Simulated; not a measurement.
# The substitutional impurity Al_Ca in CaO (Fm-3m) at charge 0, part 2 of 2

How does the lattice of CaO (Fm-3m) respond to Al_Ca at charge 0, and which states lie at the filling edge? The model is a cell of 54 host atoms with 1 Ca taken out and 1 Al put in.

Plane-wave PAW DFT, r2SCAN; relaxation and single points of a defect supercell.

So far: The starting structure; Relaxation, r2SCAN.

### Step 3. Levels and charges at this geometry

Level of this step: plane-wave PAW DFT, r2SCAN; single point of a neutral defect supercell on the structure relaxed with r2SCAN; PAW set soft_1.

The relaxed structure is kept and the sampling changed to a 2×2×2 shifted mesh. This run also reports how far each state near the gap is spread, and the spin density at the nuclei.

The sampling is now a 2×2×2 shifted mesh.

Contents of q0_M1.point/input.yaml:

```yaml
crystal:
  checkpoint: "../q0_M1.relax.run"
  host: checkpoint
basis:
  ecutwfc: 500
  xc_grid: 2
hamiltonian:
  xc: r2scan
  pseudopotentials: { kind: paw, paw: { folder: soft_1 } }
kpoints:
  mp_grid: { grid: [2, 2, 2], shift: [0.5, 0.5, 0.5] }
magnetization:
  spin_polarized: true
  initial_magnetization: 1
  spin_locking: { lock_magnetization: hard }
scf:
  occupations: { method: fermi_dirac, width: 0.01 }
  max_iter: 80
output:
  forces: true
  eigenvalues: true
  charged_corrections:
    epsilon: 3.85
    static_epsilon: 16.67
    defect_position: [0.666667, 0.666667, 0.333333]
  eigenstates: { localisation: true }
  populations: true
  efg: {}
checkpoint:
  read: "../q0_M1.relax.run"
  write: "../q0_M1.point.run"
  compress: false
  write_wavefunctions: false
  write_every: 100000
```

Started as:

```
dft run input.yaml --threads 4 --pin off --max-ram 7536MiB --backend cpu --events-out ev --progress --plain --runs-dir out
```

Numbers of over 12 decimals in the logs are rounded to 6 here.

The log of the run:

```text
[...]
crystal.checkpoint: the structure is that of <dir>, a `relax` run, at its step 10: its result, under r2scan at a charge of 0 e; 54 atoms read, 0 with a starting moment; crystal.structure_sha256 for this input is
[...]
Crystal: 54 atoms, lattice volume = 744.345 Å³
Basis set: ecut = 500 eV, 18883 PW (Γ), exchange–correlation on 150×150×150 points (8 copies of the dense FFT grid, shifted against one another)
Bands: 267, of which v1, the nominal top of the filled ones, is band 213 counted from 1 (212 counted from 0)
Symmetry: 1 space group operations
[...]
k-points: 4 of 8 (time reversal used)
[...]
Stability of the state it starts from, as read at its close in the collinear treatment: not read, because the mixer in use, unlike msr1, does not test its closes by its own steps (another_mixer); its run was given moments
Starting moments: Σ|m| = 1 μB on 54 of 54 sites; this step starts from the density that it was given
[...]
SCF iter   9: F=-63355.597057 eV  HF=-63355.597057 eV  |F-HF|=2.13e-9  |Δ(HF+E_count)|=   4.42e-9  Δρ=5.71e-7 (↑5.59e-7 ↓5.71e-7)  dr2=7.53e-9  dr2_τ=1.25e-10  dr2_m=2.75e-10  M=1.000 μB ∫|m|=1.087 μB  ethr=7.69e-12  ⟨swp⟩=3.0  Hψ=3956  notcnv=0
SCF 1 converged in 9 iterations: F = -63355.597057 eV  dr2 = 7.53e-9
[...]
this state was not tested for a lower state beside it, because the mixer in use, unlike msr1, does not test its closes by its own steps (another_mixer; see scf.mixing.algorithm and scf.lower_state_search)
SCF converged after 9 iterations
Magnetization: 1.0000 μB (213.0000 up, 212.0000 down)
Absolute magnetization: 1.0906 μB (∫|ρ↑−ρ↓|, with the PAW one-centre terms)
[...]
Per-site moments (μB) at R_I (Å): [(0.00231648, 0.966905), (0.00078261, 0.981602), (3.084844632549749e-5, 0.982991), [... 51 left out ...]
Free energy (F): -63355.597057 eV
[...]
Internal energy: -63355.597057 eV  (E = F + TS)
E sigma→0 (E₀):  -63355.597057 eV
Fermi energy:    11.340625 (↑ 11.343247, ↓ 9.530758) eV
[...]
--- Forces (eV/Å), atoms counted from 1 ---
  atom   1  Ca    -0.00211912    -0.00204987    -0.00931957
  atom   2  O      0.00293371     0.00326711    -0.00153127
  [... 25 atoms left out ...]
  atom  28  O     -0.00004723     0.00148327    -0.03600319
  [... 3 atoms left out ...]
  atom  32  O      0.00065217    -0.04117811     0.00240007
  atom  33  Ca     0.00141533     0.00897160     0.00481996
  atom  34  O      0.07740053     0.02758392     0.02576494
  [... 9 atoms left out ...]
  atom  44  O     -0.03916416     0.00157198     0.00093967
  atom  45  Ca     0.00742800     0.00288939     0.00256786
  atom  46  O      0.01667330     0.07320696     0.02666385
  [... 2 atoms left out ...]
  atom  49  Ca     0.00492685     0.00385004     0.00044457
  atom  50  O      0.02157409     0.02438886     0.07890043
  atom  51  Al    -0.03702893    -0.04326177    -0.04312353
  [... 3 atoms left out ...]
  max |Σ_I F_I| component: 1.88e-2 eV/Å
--- PAW observables at the nuclei: V_zz in 10²¹ V/m², potentials from the cell's mean, atoms counted from 1 ---
  [... 54 lines on atoms farther from the defect left out ...]
  atom  28  O  V_zz =    -0.900691   η = 0.2185   by run symmetry: allowed
            electrostatic potential = -625.151393 V   contact ρ = 2155.744137 e/Å³   contact ρ_s (e/Å³): all electrons +0.747696, valence +0.831904
  [... 6 lines on atoms farther from the defect left out ...]
  atom  32  O  V_zz =    -0.894046   η = 0.2197   by run symmetry: allowed
[...]
atom  33  Ca V_zz =    +1.395086   η = 0.2661   by run symmetry: allowed
[...]
atom  34  O  V_zz =    +3.241472   η = 0.0217   by run symmetry: allowed
[...]
atom  44  O  V_zz =    -0.903194   η = 0.2207   by run symmetry: allowed
[...]
atom  45  Ca V_zz =    +1.397493   η = 0.2638   by run symmetry: allowed
[...]
atom  46  O  V_zz =    +3.236106   η = 0.0203   by run symmetry: allowed
[...]
atom  49  Ca V_zz =    +1.392330   η = 0.2682   by run symmetry: allowed
[...]
atom  50  O  V_zz =    +3.238918   η = 0.0206   by run symmetry: allowed
[...]
atom  51  Al V_zz =    -1.036077   η = 0.0012   by run symmetry: allowed
[...]
--- Band table (eV; the first three rows and the last of 8) ---
[...]
[... further k-points left out ...]
--- Löwdin populations: 54 sites ---
  site symbol       q [e]    m [muB]
     0     Ca      8.3341     0.0031
     1      O      7.3658     0.0010
  [... 25 atoms left out ...]
    27      O      7.3289     0.0500
  [... 3 atoms left out ...]
    31      O      7.3289     0.0498
    32     Ca      8.3367     0.0069
    33      O      7.1765     0.0301
  [... 9 atoms left out ...]
    43      O      7.3289     0.0501
    44     Ca      8.3367     0.0069
    45      O      7.1766     0.0304
  [... 2 atoms left out ...]
    48     Ca      8.3367     0.0069
    49      O      7.1766     0.0302
    50     Al      2.4120     0.6107
  [... 3 atoms left out ...]
  spilling = 0.018169 (of n_electrons = 425.000000)
```

The job ended after 3.8 min (4 threads of Arm Neoverse V1, shared host; peak memory 5.3 GiB; 14 min of CPU time).

Reading the cycles: dr2 is the Hartree energy of the density residual (eV), the measure of convergence; HF is the Harris–Foulkes estimate of the energy, which meets the free energy F at convergence.

Under r2SCAN at a 2×2×2 shifted mesh the largest force component on this structure is 0.08 eV/Å.

From eigenstates.tsv, first k-point; energies on the run's zero. The participation number counts the atoms that a state is spread over, of 54; bands count from 0.

```csv
spin,band,energy (eV),occupation,participation,largest share on,share
down,206,6.966,1.00,14.3,O28,0.13
down,207,7.031,1.00,26.3,O44,0.06
down,208,7.050,1.00,15.3,O44,0.15
down,209,7.051,1.00,15.3,O28,0.19
down,210,7.247,1.00,11.4,O32,0.21
down,211,7.248,1.00,11.3,O28,0.24
down,212,12.039,0.00,44.6,Ca25,0.03
down,213,12.049,0.00,44.0,Ca17,0.03
down,214,12.049,0.00,44.0,Ca41,0.03
down,215,12.354,0.00,14.6,Al51,0.22
down,216,12.493,0.00,42.7,Ca1,0.05
up,207,6.980,1.00,12.3,O44,0.19
up,208,6.981,1.00,12.3,O28,0.23
up,209,7.012,1.00,26.4,O26,0.06
up,210,7.192,1.00,21.9,O32,0.10
up,211,7.193,1.00,21.8,O28,0.12
up,212,10.820,1.00,4.8,Al51,0.41
up,213,12.040,0.00,44.5,Ca25,0.04
up,214,12.044,0.00,44.1,Ca23,0.03
up,215,12.044,0.00,44.1,Ca11,0.03
up,216,12.483,0.00,42.0,Ca1,0.05
up,217,12.520,0.00,40.2,Ca11,0.06
```

Under r2SCAN at the first k-point of a 2×2×2 shifted mesh, the highest filled state is spin up, spread over 5 of 54 atoms, and the lowest empty one, 1.22 eV above it, is spin down, spread over 45 of 54 atoms.

Löwdin populations of the atoms near the centre, and their excess over far atoms of the same element, which can also hold differences between inequivalent host sites (the log counts sites from 0):

```csv
atom,distance from the centre (Å),electrons,excess
Al51,0.52,2.412,-
O34,2.14,7.177,-0.189
O46,2.14,7.177,-0.189
O50,2.15,7.177,-0.189
O28,2.63,7.329,-0.037
O32,2.63,7.329,-0.037
O44,2.64,7.329,-0.037
Ca33,3.27,8.337,0.001
```

The largest moments in the atoms' spheres: Al51 0.10, O44 0.06, O28 0.06, O32 0.06, O46 0.03, O50 0.03 μB.

Contact couplings A = (2/3) μ0 ge μB gN μN ρs / (2S h), for each element's most abundant magnetic isotope:

```csv
atom,isotope,distance from the centre (Å),contact spin density (e/Å³),A (MHz)
Al51,27Al,0.52,8.25,1424.6
O44,17O,2.64,0.750,-67.4
O28,17O,2.63,0.748,-67.2
O32,17O,2.63,0.747,-67.1
O46,17O,2.14,0.730,-65.6
O50,17O,2.15,0.728,-65.4
O34,17O,2.14,0.726,-65.2
Ca7,43Ca,4.85,0.136,-6.1
Ca29,43Ca,4.85,0.135,-6.0
Ca19,43Ca,4.85,0.135,-6.0
```

From the caveats of place-levels on the r2SCAN run of this state at a 2×2×2 shifted mesh, each cut to its opening words:

- charge 0 (1 μB): its alignment with the host at atomic sites is doubtful: the cell is too small to show whether the defect's potential has decayed: take a larger one
- charge 0 (1 μB): the far atoms show a dipole or second moment of the defect's charge, for which the correction takes or leaves out 0.187 eV: further moments aren't read, and [...]
- charge 0 (1 μB): flagged: stability check not made

### Step 4. Results

* charge: 0
* total moment: 1.00 μB, locked in the input
* energy gained in the first finished relaxation of this state as set up: 1.56 eV, from the randomly displaced start
* largest displacement from the ideal sites: 0.52 Å
* neighbours of Al51: O 1.87, O 1.87, O 1.87, O 2.96, O 2.96, O 2.96 Å
* move of Al51 off its site: 0.52 Å
* highest filled state at the first k-point: spin up, spread over 5 of 54 atoms
* lowest empty state at the first k-point: 1.22 eV above it, spin down, spread over 45 of 54 atoms
* largest contact hyperfine coupling: 1425 MHz (27Al, Al51)

What this shows: At charge 0 the cell relaxes by 1.56 eV from its start (a figure that depends in part on that start) in its first finished relaxation; after the last one (r2SCAN) atoms stand up to 0.52 Å from the ideal sites; at the first k-point the highest filled state is spread over 5 of 54 atoms and the lowest empty one lies 1.22 eV above it. place-levels (r2SCAN) holds charge 0 at 1 μB, and puts (+1/0) at 4.26 eV and (0/−1) at 4.58 eV above the valence top, with a gap of 4.20 eV. The energy fell by 1.556 eV from the randomly displaced start; against the sites as typed, Al51 ends farthest off, by 0.52 Å, once the mean shift is taken out. Limits: r2SCAN makes the gap too small and tends to spread out bound carriers.

[Logs are printed without paths, hosts, clocks, repeated set-up lines and the standing remarks that a program may print on its own settings, such as how far it seeks lower states.]

[Hosts, paths, dates, database ids (printed as entryN), source tags and the programs' standing remarks are cut or masked in the printed files.]

[A defect's name tells the site on which it was built; relaxed atoms can leave that site.]

[For some hosts the program warned that the k-mesh of the response run may be too coarse for force constants and the static dielectric constant; such warnings are not shown here.]
